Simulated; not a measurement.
# Polarisability and absorbance of two-dimensional CdCl2 (model structure), part 2 of 2

Wanted: the polarisability per area and the absorbance of a CdCl2 (model structure) sheet. The cell was made here by substitution or stacking, whether or not such a phase is known.

DFT, PBE, plane-wave PAW, default files, scalar-relativistic, independent-particle optical response without local fields.

So far: The structure; Relaxation.

## (3) Ground state and bands

First the ground state: is it a metal or has it a gap?

This step: DFT, PBE, plane-wave PAW, default files, scalar-relativistic, ground state.

The cell differs from the one that the last finished run ended in (c 29.459 → 17.930 Å).

Input file input.yaml:

```yaml
crystal:
  lattice:
    - [4.074812197, 0.0, 0.0]
    - [0.0, 4.074812197, 0.0]
    - [0.0, 0.0, 17.93]
  atoms:
    - { symbol: Cd, position: [0.0, 0.0, 0.5] }
    - { symbol: Cl, position: [0.5, 0.0, 0.5816261657] }
    - { symbol: Cl, position: [0.0, 0.5, 0.4183738343] }
kpoints:
  mp_grid: { grid: [6, 6, 1] }
  band_path:
    path: [[0.5, 0.5, 0.0], [0.0, 0.0, 0.0], [0.0, 0.5, 0.0], [0.5, 0.5, 0.0]]
    npoints: 20
scf:
  occupations: { method: fermi_dirac, width: 0.05 }
  n_extra_bands: 7
hamiltonian:
  xc: pbe
  pseudopotentials: { kind: paw }
output:
  forces: true
  stress: true
  populations: true
  write_bands: true
  write_density: true
  write_potential: true
  elf: true
  volumetric_format: npy
```

Command:

```sh
$ dft run input.yaml --threads 4 --pin off --max-ram 8192MiB --backend cpu --events-out ev --progress --plain --runs-dir out
```

Numbers of over 12 decimals in the logs are rounded to 6 here.

Output:

```text
[...]
Crystal: 3 atoms, lattice volume = 297.711 Å³
Basis set: ecut = 420 eV, 5851 PW (Γ), exchange–correlation on 60×60×240 points (8 copies of the dense FFT grid, shifted against one another)
Bands: 24, of which v1, the nominal top of the filled ones, is band 17 counted from 1 (16 counted from 0)
Symmetry: 8 space group operations
[...]
k-points: 10 of 36
[...]
SCF iter   1: F=—  HF=-10416.621401 eV  |F-HF|=—  |Δ(HF+E_count)|=         —  Δρ=3.82e-4  dr2=9.52e-4  ethr=1.77e-3  ⟨swp⟩=8.3  Hψ=1370  notcnv=0  defer=7
[...]
SCF iter   7: F=-10416.623958 eV  HF=-10416.623958 eV  |F-HF|=1.34e-9  |Δ(HF+E_count)|=   1.13e-7  Δρ=1.16e-6  dr2=4.32e-9  ethr=2.94e-10  ⟨swp⟩=16.4  Hψ=1884  notcnv=0
SCF 1 converged in 7 iterations: F = -10416.623958 eV  dr2 = 4.32e-9
[...]
NSCF: frozen V_eff on 61 k-points
WARN: The output density's exchange-correlation potential varies sharply where the density is thin. Do not read a vacuum level from v_tot or v_xc, or from such a field of the output density. On a cell that repeats whose density bears no net charge and no dipole along the vacuum's axis use v_es (v_loc + v_h of the components); under efield.dipole_correction with no amplitude use v_es + v_field, which holds any externa [...]
SCF converged after 7 iterations
Free energy (F): -10416.623958 eV
[...]
Internal energy: -10416.623958 eV  (E = F + TS)
E sigma→0 (E₀):  -10416.623958 eV
Fermi energy:    -3.118177 eV
[...]
--- Forces (eV/Å), atoms counted from 1 ---
  atom   1  Cd    -0.00000000     0.00000000     0.00000000
  atom   2  Cl     0.00000000     0.00000000     0.00086978
  atom   3  Cl     0.00000000     0.00000000    -0.00086978
  max |Σ_I F_I| component: 7.17e-27 eV/Å
--- Stress (GPa, compression-positive) ---
        0.002512       0.000000      -0.000000
        0.000000       0.002512       0.000000
       -0.000000       0.000000       0.001317
  P = ⅓ Tr σ = 0.0021 GPa (0.021 kbar)
--- Band table (eV; the first three rows and the last of 10) ---
  k-point 0: bands = [... 13 lower, -5.9307, -5.2766, -4.9968, -4.9968, -1.3513, 1.0171, 2.6488, 2.8149, ... 3 higher]
  k-point 1: bands = [... 13 lower, -5.8618, -5.3295, -5.1727, -5.0026, -0.9888, 1.5081, 2.7544, 2.9778, ... 3 higher]
  k-point 2: bands = [... 13 lower, -5.7135, -5.5469, -5.3418, -5.0236, -0.4479, 2.3532, 2.8492, 3.5334, ... 3 higher]
  k-point 9: bands = [... 13 lower, -6.0279, -6.0279, -5.7894, -5.6001, 0.9400, 1.9602, 1.9602, 4.7997, ... 3 higher]
--- Löwdin populations: 3 sites ---
  site symbol       q [e]
     0     Cd     18.6293
     1     Cl      7.5909
     2     Cl      7.5909
  spilling = 0.005556 (of n_electrons = 34.000000)
```

The job ended after 3.8 s (4 threads of Intel Xeon Platinum 8488C (Sapphire Rapids), shared host; peak memory 0.7 GiB).

Reading the cycles: dr2 is the Hartree energy of the density residual (eV), the measure of convergence; HF is the Harris–Foulkes estimate of the energy, which meets the free energy F at convergence.

Numbers from this step:

```
free energy                  : -10416.6240 eV
Fermi energy                 : -3.118 eV
gap by band count            : 3.645 eV
electrons                    : 34
symmetry operations          : 8
gap on the k-mesh            : 3.645 eV
gap on the path              : 3.645 eV
least direct gap on the path : 3.645 eV
```

There is a gap, 3.65 eV on the path, so no carriers' term is needed.

Electronic bands along the path, in eV, zero at the Fermi level; v1 is the highest filled band, c1 the lowest empty one:

```
  point     v4     v3     v2     v1    c1    c2    c3    c4
      M  -2.91  -2.91  -2.67  -2.48  4.06  5.08  5.08  7.92
halfway  -3.03  -2.49  -2.26  -2.13  3.14  5.83  5.99  6.21
      Γ  -2.81  -2.16  -1.88  -1.88  1.77  4.13  5.77  5.93
halfway  -2.67  -2.33  -2.14  -1.89  2.42  5.10  5.86  6.33
      X  -2.51  -2.45  -2.36  -1.92  2.87  5.64  6.55  7.21
halfway  -3.23  -2.60  -2.44  -2.25  3.61  5.49  5.77  7.40
      M  -2.91  -2.91  -2.67  -2.48  4.06  5.08  5.08  7.92
```

ELF in the ca plane at fractional y = 0.000, with atoms of Cd and Cl within 0.2 Å of it. It is the smooth field of the valence electrons, not physical close to the nuclei.

Ten even steps from '0' (0.00) to '9' (0.88), each cell a mean:
```
00000000000000000001478521100000000000000000
00000000000000000001244224553100000000000000
00000000000000000000111489987410000000000000
00000000000000000000014897899620000000000000
00000000000000000000015884699631000000000000
00000000000000000000013798998520000000000000
00000000000000000001122258875310000000000000
00000000000000000001355422321000000000000000
00000000000000000001489631000000000000000000
```
Atoms in or near the plane, at fractional coordinates: Cd at (0.50, 0.00), Cl at (0.58, 0.50).

Valence density in the ca plane at fractional y = 0.000, with atoms of Cd and Cl within 0.2 Å of it. It is the smooth field of the valence electrons, not physical close to the nuclei.

Ten steps, logarithmic in the rise over the least value, from '0' (0 e/Å³) to '9' (21 e/Å³), each cell a mean:
```
00000000000000000001589731000000000000000000
00000000000000000000255421100000000000000000
00000000000000000000011233321000000000000000
00000000000000000000001244441000000000000000
00000000000000000000001343342000000000000000
00000000000000000000001244431000000000000000
00000000000000000000123222210000000000000000
00000000000000000001367521000000000000000000
00000000000000000002699731000000000000000000
```
Atoms in or near the plane, at fractional coordinates: Cd at (0.50, 0.00), Cl at (0.58, 0.50).

## (4) Spectrum

The spectrum is a sum over vertical transitions between filled and empty bands at the fixed density, so many empty bands are needed.

This step: DFT, PBE, plane-wave PAW, default files, scalar-relativistic, independent-particle optical response without local fields.

input.yaml, the sections that differ from step 3:

```yaml
kpoints:
  mp_grid: { grid: [6, 6, 1] }
scf:
  occupations: { method: fixed }
output:
  optics:
    e_range: [0, 15]
    de: 0.05
    sigma: 0.15
    nscf_kmesh: { grid: [14, 14, 1] }
    bands: { spectra_wanted_up_to: 15 }
# crystal, hamiltonian: as in step 3
```

Output:

```text
[...]
Crystal: 3 atoms, lattice volume = 297.711 Å³
Basis set: ecut = 420 eV, 5851 PW (Γ)
Bands: 21, of which v1, the nominal top of the filled ones, is band 17 counted from 1 (16 counted from 0)
Symmetry: 8 space group operations
[...]
k-points: 10 of 36
[...]
SCF iter   1: F=—  HF=-10416.622178 eV  |F-HF|=—  |Δ(HF+E_count)|=         —  Δρ=3.37e-4  dr2=5.69e-4  ethr=1.77e-3  ⟨swp⟩=5.1  Hψ=993  notcnv=0  defer=15
[...]
SCF iter   9: F=-10416.623977 eV  HF=-10416.623977 eV  |F-HF|=1.46e-11  |Δ(HF+E_count)|=  3.64e-12  Δρ=1.86e-8  dr2=1.64e-12  ethr=1.00e-12  ⟨swp⟩=9.8  Hψ=966  notcnv=0
SCF 1 converged in 9 iterations: F = -10416.623977 eV  dr2 = 1.64e-12
[...]
output.optics: what the bands over the 62 summed would add to eps1, eps2 and the energy-loss function is held between a lower and an upper bound (8 Lanczos steps). eps1, eps2 and their loss function (loss_summed_bands) are given on every row as the summed bands alone make them. Along an axis, on a row where the two bounds hold the loss function to about 1 % of the greater of itself and 0.5 % of |1/eps|, its cell (loss_completed) is given, with the completed eps1 and eps2 that it is formed of (a cell that is left empty reads nan in the table and null in the record). The two bounds hold it so along every axis on all 301 rows up to 15.000 eV. [rest of the remark cut]
SCF converged after 9 iterations
Free energy (F): -10416.623977 eV
[...]
Internal energy: -10416.623977 eV  (E = F + TS)
E sigma→0 (E₀):  -10416.623977 eV
Fermi energy:    -4.996745 eV
[...]
--- Band table (eV; the first three rows and the last of 10) ---
  k-point 0: bands = [... 13 lower, -5.9307, -5.2766, -4.9967, -4.9967, -1.3513, 1.0170, 2.6462, 2.8171]
  k-point 1: bands = [... 13 lower, -5.8618, -5.3295, -5.1727, -5.0026, -0.9888, 1.5081, 2.7539, 2.9786]
  k-point 2: bands = [... 13 lower, -5.7134, -5.5469, -5.3417, -5.0236, -0.4479, 2.3535, 2.8493, 3.5328]
  k-point 9: bands = [... 13 lower, -6.0279, -6.0279, -5.7893, -5.6001, 0.9400, 1.9601, 1.9601, 4.7998]
```

Run time: 23 s. Hardware: 4 threads; peak memory 1.2 GiB; 89 s of CPU time.

Numbers from this step:

| Quantity | Value |
| --- | --- |
| static polarisability along x | 1.040 Å |
| onset (0.5 % absorbance, or the direct gap if higher) | 3.645 eV |
| strongest absorbance peak | 10.30 eV |
| peak absorbance | 12.01 % |
| least direct gap on the mesh | 3.645 eV |
| bands summed | 62 |
| spectra valid up to | 20.15 eV |
| program's estimate of the k-sum error in Im epsilon | 0.72 % |
| electrons in the f-sum | 15.36 |

The absorbance of the free sheet, E ∥ x or y has structure finer than the step of the table below, so its rows give means over 0.5 eV, whole bins alone (the curve runs from 0 to 15 eV). Peaks (eV: height): 5.40: 5.92, 8.10: 10.6, 8.70: 8.32, 10.30: 12.0, 12.50: 7.35.

Table of absorbance of the free sheet, E ∥ x or y by photon energy; means over each step:

photon energy (eV), absorbance of the free sheet, E ∥ x or y (%) and a bar:
```
      3.0        0.0 
      3.5        0.3 #
      4.0        1.4 ####
      4.5        1.7 #####
      5.0        3.0 ########
      5.5        4.8 #############
      6.0        2.8 #######
      6.5        2.6 #######
      7.0        3.4 #########
      7.5        4.4 ############
      8.0        9.1 #########################
      8.5        7.5 ####################
      9.0        7.2 ###################
      9.5        6.5 ##################
     10.0        9.7 ##########################
     10.5       11.1 ##############################
     11.0        9.4 #########################
     11.5        6.4 #################
     12.0        5.4 ###############
     12.5        6.9 ###################
     13.0        5.3 ##############
     13.5        5.1 ##############
     14.0        4.6 #############
     14.5        4.2 ###########
```

The Im polarisability per area, E ∥ x or y has structure finer than the step of the table below, so its rows give means over 0.5 eV, whole bins alone (the curve runs from 0 to 15 eV). Peaks (eV: height): 5.40: 1.83, 8.10: 2.30, 8.70: 1.64, 10.30: 2.09, 12.50: 0.998.

The Im polarisability per area, E ∥ x or y by photon energy; means over each step:

```
photon energy (eV)  Im polarisability per area, E ∥ x or y (Å)
               3.0                                      4.8e-6
               3.5                                       0.151
               4.0                                       0.557
               4.5                                       0.609
               5.0                                       0.966
               5.5                                        1.45
               6.0                                       0.743
               6.5                                       0.656
               7.0                                       0.790
               7.5                                       0.963
               8.0                                        1.98
               8.5                                        1.49
               9.0                                        1.36
               9.5                                        1.14
              10.0                                        1.69
              10.5                                        1.87
              11.0                                        1.49
              11.5                                       0.932
              12.0                                       0.746
              12.5                                       0.932
              13.0                                       0.675
              13.5                                       0.629
              14.0                                       0.545
              14.5                                       0.476
```

Re polarisability per area, E ∥ x or y against photon energy:

photon energy (eV), Re polarisability per area, E ∥ x or y (Å) and a bar from the least value:
```
      0.0       1.04 ######################
      0.5       1.04 ######################
      1.0       1.06 ######################
      1.5       1.09 #######################
      2.0       1.13 #######################
      2.5       1.20 ########################
      3.0       1.32 ##########################
      3.5       1.69 ##############################
      4.0       1.47 ###########################
      4.5       1.60 #############################
      5.0       1.64 #############################
      5.5       0.57 ################
      6.0       0.74 ##################
      6.5       0.90 ####################
      7.0       1.05 ######################
      7.5       1.57 #############################
      8.0       1.28 #########################
      8.5       0.56 ################
      9.0       0.14 ###########
      9.5       0.66 #################
     10.0       0.63 #################
     10.5      -0.27 ######
     11.0      -0.63 #
     11.5      -0.74 
     12.0      -0.31 #####
     12.5      -0.34 #####
     13.0      -0.51 ###
     13.5      -0.29 #####
     14.0      -0.49 ###
     14.5      -0.25 ######
     15.0      -0.26 ######
```

## (5) Static response with local fields

Perturbation theory gives the static response with local fields and the functional's kernel, and it needs no empty bands.

This step: DFT, PBE, plane-wave PAW, default files, scalar-relativistic, static field response by perturbation theory with local fields.

input.yaml, the sections that differ from step 4:

```yaml
crystal:
  lattice:
    - [4.074812197, 0.0, 0.0]
    - [0.0, 4.074812197, 0.0]
    - [0.0, 0.0, 17.93]
  atoms:
    - { symbol: Cd, position: [0.0, 0.0, 0.5] }
    - { symbol: Cl, position: [0.5, 0.0, 0.5816261657] }
    - { symbol: Cl, position: [0.0, 0.5, 0.4183738343] }
  periodic: [true, true, false]
dielectric: {}
# kpoints, scf, hamiltonian: as in step 4
# output: removed
```

Output:

```text
[...]
Warning: crystal.symmetry: narrowed to the stabiliser of the run's FFT grids — unitary ops 8 → 4. A dielectric: run reduces its k-points by its symmetry operations and, unless it solves one direction alone, fills in the field directions that it does not solve by them, which is exact only for operations that map its FFT grids onto themselves: under any other, a row that it fills in would bear another direction's share of the grids' error, or an atom's Born charges a like atom's. Excluded: 4 operations. The run can therefore solve more perturbations, solve them on more k-points, or both, and cost more. [rest of the remark cut]
[...]
Crystal: 3 atoms, lattice volume = 492.382 Å³
Basis set: ecut = 420 eV, 9651 PW (Γ), exchange–correlation on 60×60×400 points (8 copies of the dense FFT grid, shifted against one another)
Bands: 21, of which v1, the nominal top of the filled ones, is band 17 counted from 1 (16 counted from 0)
Symmetry: 8 space group operations
k-points: 20 of 36 (irreducible under 1 space group operation, time reversal used)
[...]
SCF iter   1: F=—  HF=-10416.622153 eV  |F-HF|=—  |Δ(HF+E_count)|=         —  Δρ=3.08e-4  dr2=6.43e-4  ethr=1.77e-3  ⟨swp⟩=7.1  Hψ=2454  notcnv=0  defer=37
[...]
SCF iter   9: F=-10416.623956 eV  HF=-10416.623956 eV  |F-HF|=3.64e-12  |Δ(HF+E_count)|=  4.66e-10  Δρ=4.43e-8  dr2=1.30e-11  ethr=1.00e-12  ⟨swp⟩=17.2  Hψ=2439  notcnv=0
SCF 1 converged in 9 iterations: F = -10416.623956 eV  dr2 = 1.30e-11
[...]
DFPT response loops at Γ: preconditioner auto → none (the input reference at scf.mixing.eps_inf says where Resta's filter doesn't serve); β = 0.50; Broyden in place of MSR1
── the response to a field inside a basis, on 6×6×1 k-points: an SCF that follows is theirs, and a resumed run solves both again ──
Bands: 18, of which v1, the nominal top of the filled ones, is band 17 counted from 1 (16 counted from 0)
k-points: 9 of 36 (irreducible under 4 space group operations)
[...]
Eigensolver: Dense (9 Hₖ)
SCF iter   1: F=—  HF=-10416.618886 eV  |F-HF|=—  |Δ(HF+E_count)|=         —  Δρ=8.89e-5  dr2=6.18e-6  ethr=1.00e-1
[...]
SCF iter   4: F=-10416.618895 eV  HF=-10416.618895 eV  |F-HF|=1.16e-9  |Δ(HF+E_count)|=   6.94e-8  Δρ=1.14e-6  dr2=4.29e-9  ethr=8.93e-10
SCF 1 converged in 4 iterations: F = -10416.618895 eV  dr2 = 4.29e-9
[...]
SCF converged after 9 iterations
Free energy (F): -10416.623956 eV
[...]
Internal energy: -10416.623956 eV  (E = F + TS)
E sigma→0 (E₀):  -10416.623956 eV
Fermi energy:    -7.962036 eV
[...]
--- Band table (eV; the first three rows and the last of 20) ---
  k-point 0: bands = [... 13 lower, -8.8960, -8.2419, -7.9620, -7.9620, -4.3166, -1.9484 (-1.9484°), -0.2623, -0.2283]
  k-point 1: bands = [... 13 lower, -8.8271, -8.2948, -8.1380, -7.9679, -3.9541, -1.4575 (-1.4574°), -0.1938, -0.0171]
  k-point 2: bands = [... 13 lower, -8.6787, -8.5122, -8.3070, -7.9889, -3.4132, -0.6125 (-0.6125°), -0.1156, 0.5845]
  k-point 19: bands = [... 13 lower, -8.9932, -8.9932, -8.7547, -8.5654, -2.0253, -1.0051, -1.0051, 1.8344]
  ° read free of the cell's end (the report's vacuum.weakly_bound_levels)
--- Dielectric response (ions clamped): 3 representative field directions + reference, inside a basis on a mesh of 36 k-points (Σ response iterations 18) ---
  ε∞ (high-frequency dielectric tensor):
        1.382036     0.000000     0.000000
        0.000000     1.382036     0.000000
        0.000000     0.000000     1.123508
  α∞ (the layer's polarisability for a field applied outside it; Å, Gaussian; ε∞ is over the cell's 29.654 Å):
        0.901531     0.000000     0.000000
        0.000000     0.901531     0.000000
        0.000000     0.000000     0.291456
  Born effective charges Z* (e; rows j = field, columns β = displacement):
    site 0:
         2.32524    0.00000   -0.00000
         0.00000    2.32524    0.00000
         0.00000    0.00000    0.57455
    site 1:
        -1.74680    0.00000    0.00000
         0.00000   -0.57844    0.00000
        -0.00000    0.00000   -0.28728
    site 2:
        -0.57844    0.00000   -0.00000
         0.00000   -1.74680    0.00000
         0.00000    0.00000   -0.28728
  Z* charge neutrality: 3.504e-3 e pre-enforcement
  solved inside a basis spanned on kpoints, on 6×6×1 k-points, its susceptibility summed on 10×10×1: ε∞ is read to err by 1.4e-3, Z* by 2.3e-2 e (field_mesh: kpoints solves on kpoints); Z* is corrected for what the basis lacks
```

Run time: 31 s. Hardware: 4 threads; peak memory 1.6 GiB; 1.9 min of CPU time.

Numbers from this step:

| Property | Result |
| --- | --- |
| static polarisability along x | 0.9015 Å |

Polarisability per area with local fields (Å):

```
0.9015 0.0000 0.0000
0.0000 0.9015 0.0000
0.0000 0.0000 0.2915
```

Diagonal elements. Born, by row:

```
atom  Z*xx (e)  Z*yy (e)  Z*zz (e)
 Cd1     2.325     2.325     0.575
 Cl2    -1.747    -0.578    -0.287
 Cl3    -0.578    -1.747    -0.287
```

The principal values of the polarisability per area with local fields are 0.2915, 0.9015 and 0.9015 Å.

## (6) Summary of results

```yaml
gap_on_the_path: 3.65 eV
least_direct_gap_on_the_path: 3.65 eV
static_polarisability_along_x: 1.04 Å
onset_0p5_absorbance_or_the_direct_gap_if_higher: 3.65 eV
strongest_absorbance_peak: 10.3 eV
peak_absorbance: 12.0 %
static_polarisability_along_x_static_response_with_local_fields: 0.901 Å
```

What this shows: At this level (PBE, independent particles) the CdCl2 sheet has a static in-plane polarisability of 1.04 Å (0.90 Å with local fields) and absorbs 0.0 % of green light at normal incidence. The gap on the path is direct, 3.65 eV. Lines 0.15 eV wide carry a tail of absorption under the direct gap, past the threshold already at 3.60 eV. In the base run the highest peak of the absorbance is 12.0 % of normally incident light, at 10.30 eV (E ∥ x, up to 15 eV). With local fields and the functional's kernel the static response is 0.901 against 1.04 for independent particles (-13 %). In the base spectrum excitons and phonon-assisted transitions are missing, and so are local fields; PBE gaps are as a rule too small, which pulls the onset down and the polarisability up. In the base run ε includes the program's bounded estimate of what the bands above those summed add. In the base run the cell is 17.9 Å high, and the in-plane polarisability is (ε − 1) times that height over 4π; a run in another cell uses its own height.

[Logs are printed without paths, hosts, clocks, repeated set-up lines and the standing remarks that a program may print on its own settings, such as how far it seeks lower states.]

[Hosts, paths, dates, database ids (printed as entryN), source tags and the programs' standing remarks are cut or masked in the printed files.]
